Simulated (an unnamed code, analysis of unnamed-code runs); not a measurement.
# Anharmonic O–H stretch of the boron–hydrogen pair in alpha-quartz from four energies

## What is wanted

Boron on a silicon site in alpha-quartz can be compensated by a hydrogen atom bound to a neighbouring oxygen. The O–H stretch of this pair gives an infrared band by which boron-related hydroxyl can be recognised in raw quartz. A harmonic calculation does not give the position of that band, because a light atom samples the asymmetry of its bond even in the ground state. This memo obtains the harmonic frequency, the cubic and quartic constants and the anharmonic shift of the fundamental from four energies along the mode.

## Model

Let $Q$ be the mass-weighted coordinate along the harmonic eigenvector of the stretch. All other motion is frozen, which leaves

$$H=-\frac{\hbar^2}{2}\frac{d^2}{dQ^2}+c_1Q+c_2Q^2+c_3Q^3+c_4Q^4 .$$

The approximations so far are a straight path, no coupling to other modes, and a polynomial cut at fourth order. The stretch lies far above the lattice vibrations of quartz, so freezing the host is a mild step.

**Constants from energies.** The even parts $s_j=[E(jh)+E(-jh)]/2$ are

$$s_1=c_2h^2+c_4h^4,\qquad s_2=4c_2h^2+16c_4h^4,$$

and the odd parts $o_j=[E(jh)-E(-jh)]/2$ are

$$o_1=c_1h+c_3h^3,\qquad o_2=2c_1h+8c_3h^3 .$$

Elimination gives

$$c_2=\frac{16s_1-s_2}{12h^2},\qquad c_4=\frac{s_2-4s_1}{12h^4},\qquad c_3=\frac{o_2-2o_1}{6h^3}.$$

**Harmonic levels.** Setting $c_2=\omega^2/2$ gives $\hbar\omega=\hbar\sqrt{2c_2}$. With $Q_0^2=\hbar/\omega=\hbar^2/\hbar\omega$, the coordinate is $Q=Q_0(a+a^\dagger)/\sqrt2$. The linear term is dropped from here on; its effect is sized below.

**Quartic term, first order.** Applying the operator twice,

$$(a+a^\dagger)^2|n\rangle=\sqrt{(n+1)(n+2)}\,|n+2\rangle+(2n+1)|n\rangle+\sqrt{n(n-1)}\,|n-2\rangle .$$

The squared length of this vector is $6n^2+6n+3$, so

$$\Delta E_n^{(4)}=\frac{c_4Q_0^4}{4}(6n^2+6n+3)=\frac32c_4Q_0^4\left(n^2+n+\tfrac12\right).$$

**Cubic term, second order.** Its first-order shift vanishes by parity. The operator $(a+a^\dagger)^3$ connects $n$ to $n+3$, $n+1$, $n-1$ and $n-3$, with squared elements $(n+1)(n+2)(n+3)$, $9(n+1)^3$, $9n^3$ and $n(n-1)(n-2)$. Dividing by the energy differences,

$$\Delta E_n^{(3)}=\frac{c_3^2Q_0^6}{8\hbar\omega}\left[-\frac{(n+1)(n+2)(n+3)}{3}-9(n+1)^3+9n^3+\frac{n(n-1)(n-2)}{3}\right].$$

The bracket is $-(30n^2+30n+11)$, hence

$$\Delta E_n^{(3)}=-\frac{15}{4}\frac{c_3^2Q_0^6}{\hbar\omega}\left(n^2+n+\tfrac{11}{30}\right).$$

From $n=0$ to $n=1$, $n^2+n$ grows by 2. The fundamental therefore shifts by

$$\delta_4+\delta_3=3c_4Q_0^4-\frac{15}{2}\frac{c_3^2Q_0^6}{\hbar\omega}.$$

## Working

The energies are computed with the PBE functional at the PBE lattice constants, in a supercell of 72 host sites with a single k-point. The starting structure of one or more of the runs came from the Crystallography Open Database.

| quantity | symbol | value | unit | origin |
| --- | --- | --- | --- | --- |
| step along the normal coordinate | $h$ | 0.071795 | u^½ Å | computed [1] |
| energy at −2h over the minimum | $E(−2h)$ | 0.73878 | eV | computed [1] |
| energy at −h over the minimum | $E(−h)$ | 0.15305 | eV | computed [1] |
| energy at +h over the minimum | $E(+h)$ | 0.10849 | eV | computed [1] |
| energy at +2h over the minimum | $E(+2h)$ | 0.36996 | eV | computed [1] |

[1] Computed: unnamed-code runs, post-processed, one-dimensional Schroedinger equation on a polynomial through PBE energies along the local mode.

Constants: $\hbar$ = 1.0546×10⁻³⁴ J s; $e$ = 1.6022×10⁻¹⁹ C; $u$ = 1.6605×10⁻²⁷ kg; 0.12398 meV per cm⁻¹.

The even parts are

$$s_1=\frac{0.10849+0.15305}{2}=0.13077\ \text{eV},\qquad s_2=\frac{0.36996+0.73878}{2}=0.55437\ \text{eV}.$$

The three constants follow:

$$c_2=\frac{16\times0.13077-0.55437}{12\times0.071795^2}=24.86\ \text{eV}/(\text{u Å}^2)$$

$$c_3=\frac{(0.36996-0.73878)/2-(0.10849-0.15305)}{6\times0.071795^3}=-62.98\ \text{eV}/(\text{u}^{3/2}\,\text{Å}^3)$$

$$c_4=\frac{0.55437-4\times0.13077}{12\times0.071795^4}=98.14\ \text{eV}/(\text{u}^2\,\text{Å}^4)$$

The negative $c_3$ makes positive $Q$ the soft side, where the bond is stretched.

In these units, with $1\ \text{Å}^2=10^{-20}\ \text{m}^2$,

$$\frac{\hbar^2}{\text{u Å}^2}=\frac{(1.0546\times10^{-34})^2}{1.6605\times10^{-27}\times10^{-20}\times1.6022\times10^{-19}}=0.0041804\ \text{eV}.$$

The harmonic quantum and the length unit are

$$\hbar\omega=\sqrt{2\times24.86\times0.0041804}=0.4559\ \text{eV},\qquad Q_0^2=\frac{0.0041804}{0.4559}=0.009170\ \text{u Å}^2 .$$

The two shifts are

$$\delta_4=3\times98.14\times0.009170^2=0.0248\ \text{eV}$$

$$\delta_3=-\frac{7.5\times(-62.98)^2\times0.009170^3}{0.4559}=-0.0503\ \text{eV}$$

In wavenumbers,

$$\tilde\nu_{\rm h}=\frac{10^3\times0.4559}{0.12398}=3677\ \text{cm}^{-1}$$

$$\tilde\nu_{01}=\frac{10^3\times(0.4559-0.0503+0.0248)}{0.12398}=3472\ \text{cm}^{-1}$$

Second-order theory thus lowers the fundamental by 205 cm⁻¹, the cubic term outweighing the quartic one about two to one.

| quantity | by hand | reference | unit | hand value less reference |
| --- | --- | --- | --- | --- |
| harmonic mode against the finite-displacement force constants | 3677 | 3679 (a) | cm⁻¹ | −2.0 (−0.1 %) |
| fundamental against the one-dimensional Schrödinger equation on a sixth-order fit through all points | 3472 | 3512 (a) | cm⁻¹ | −40 (−1.1 %) |
| fundamental against the measured mode | 3472 | 3595 (b) | cm⁻¹ | −120 (−3.4 %) |

(a) Full calculation, as in [1].

(b) Measured: "Structural evolution of water and hydroxyl groups during thermal, mechanical and chemical treatment of high purity natural quartz" (2020, PubMed Central 9055915); diffuse reflectance FTIR with peak fitting; high purity natural quartz sand, Spruce Pine; O-H stretch of B-related OH defect.

## The answer and its doubt

The harmonic value agrees with the finite-displacement force constants. This checks the elimination, not the functional.

**Against the one-dimensional Schrödinger equation.** The fundamental is low by only 1.1 %, but the shift itself fares worse. The fuller calculation lowers its harmonic value by about 170 cm⁻¹, so the perturbative shift is nearly a quarter too large.

The miss comes from putting the constants of a short polynomial into a second-order formula. If the true curve has a fifth-order term $c_5Q^5$, the same elimination returns $c_3+5c_5h^2$ in place of $c_3$, and $c_1-4c_5h^4$ in place of $c_1$. The fitted linear term, $c_1=(8o_1-o_2)/6h$, amounts to roughly 1 meV at $Q=h$. The longer cut behind the reference shows that it is almost wholly the trace of a negative $c_5$, not a residual force. Hence $c_3$ is too large in magnitude by roughly 6 %. The cubic shift goes as $c_3^2$, so it is too large by a little over a tenth, or nearly 50 cm⁻¹. A positive sixth-order term makes $c_4$ too large as well and offsets part of this. With both constants corrected from the longer cut, the same second-order formula comes close to the full shift. This rests on a cancellation: the direct effects of the fifth- and sixth-order terms nearly balance the higher orders of perturbation theory, as they do exactly in a Morse oscillator.

Even if the whole fitted linear term were a real force, its cross term with $c_3$ would move the fundamental by $-3c_1c_3Q_0^4/\hbar\omega$, only a few cm⁻¹ upwards.

The sampled range is also short on the stretched side. In second order the first excited level lies roughly 0.66 eV above the minimum. That is below $E(-2h)$ but far above $E(+2h)$, so the classical turning point of the stretched bond lies beyond the outermost energy used.

**Against the measurement.** The reference is a fitted peak in diffuse-reflectance spectra of natural quartz sand, assigned to boron-related hydroxyl. The perturbative result lies 3.4 % below it. Solving the one-dimensional problem properly still leaves 83 cm⁻¹. PBE usually makes O–H stretches too soft by a few per cent, which has the right sign and is large enough. A straight cut through a curved path would overstate $c_4$ and raise the fundamental, so it cannot explain the deficit. Coupling to the O–H bending motions may contribute with either sign.

The harmonic value lies closer to experiment than the perturbative one, and about as far from it as the full one-dimensional value, on the other side. This is no merit of the harmonic picture: it leaves out a lowering that is certainly there, and the probable softness of the functional hides part of the error.

## What would do better

More energies along the line would bring the hand value closer to the reference, whose cut already reaches well beyond the turning point on the stretched side. They would not close the gap to experiment. A hybrid functional along the same cut would test the softness of the bond, and a two- or three-dimensional surface including the bends would test the coupling.

The first overtone would test the anharmonicity directly. From $n=0$ to $n=2$, $n^2+n$ grows by 6, three times its growth for the fundamental. In second order the overtone therefore lies below twice the fundamental by exactly the shift found here, 205 cm⁻¹.

## Use in an experiment

The computed fundamental is good enough to choose a spectral window for the search, where an error of 100 to 200 cm⁻¹ does no harm. It cannot assign a band among the hydroxyl defects of quartz, whose lines may lie only some ten cm⁻¹ apart; for that, the measured position should be used. For a related defect without a measured band, the safer course is to compute its offset from this one at the same level and add it to the measured value, since much of the functional's error should then cancel. Boron or hydrogen concentrations need a calibrated absorption strength, which a frequency does not supply.

Wall times in the study that this comes from, which may hold more runs than are used here (unnamed code, PBE, cutoff 420 eV), all on 2 threads of Arm Neoverse N1, shared host:

| run | formula | atoms | k-mesh | runs | wall time |
| --- | --- | --- | --- | --- | --- |
| cell relaxation | SiO2 | 9 | 7×7×5 | 1 | 90 s |
| relaxation of atoms | Si23BHO48 | 73 | 1×1×1 | 1 | 10 min |
| phonons of some atoms, from a saved state | Si23BHO48 | 73 | 1×1×1 | 1 | 22 min |
| SCF, from a saved state | Si23BHO48 | 73 | 1×1×1 | 9 | 47 to 55 s each |

Each time is that of one step. Some steps read the files of earlier runs, which need not all be listed here.
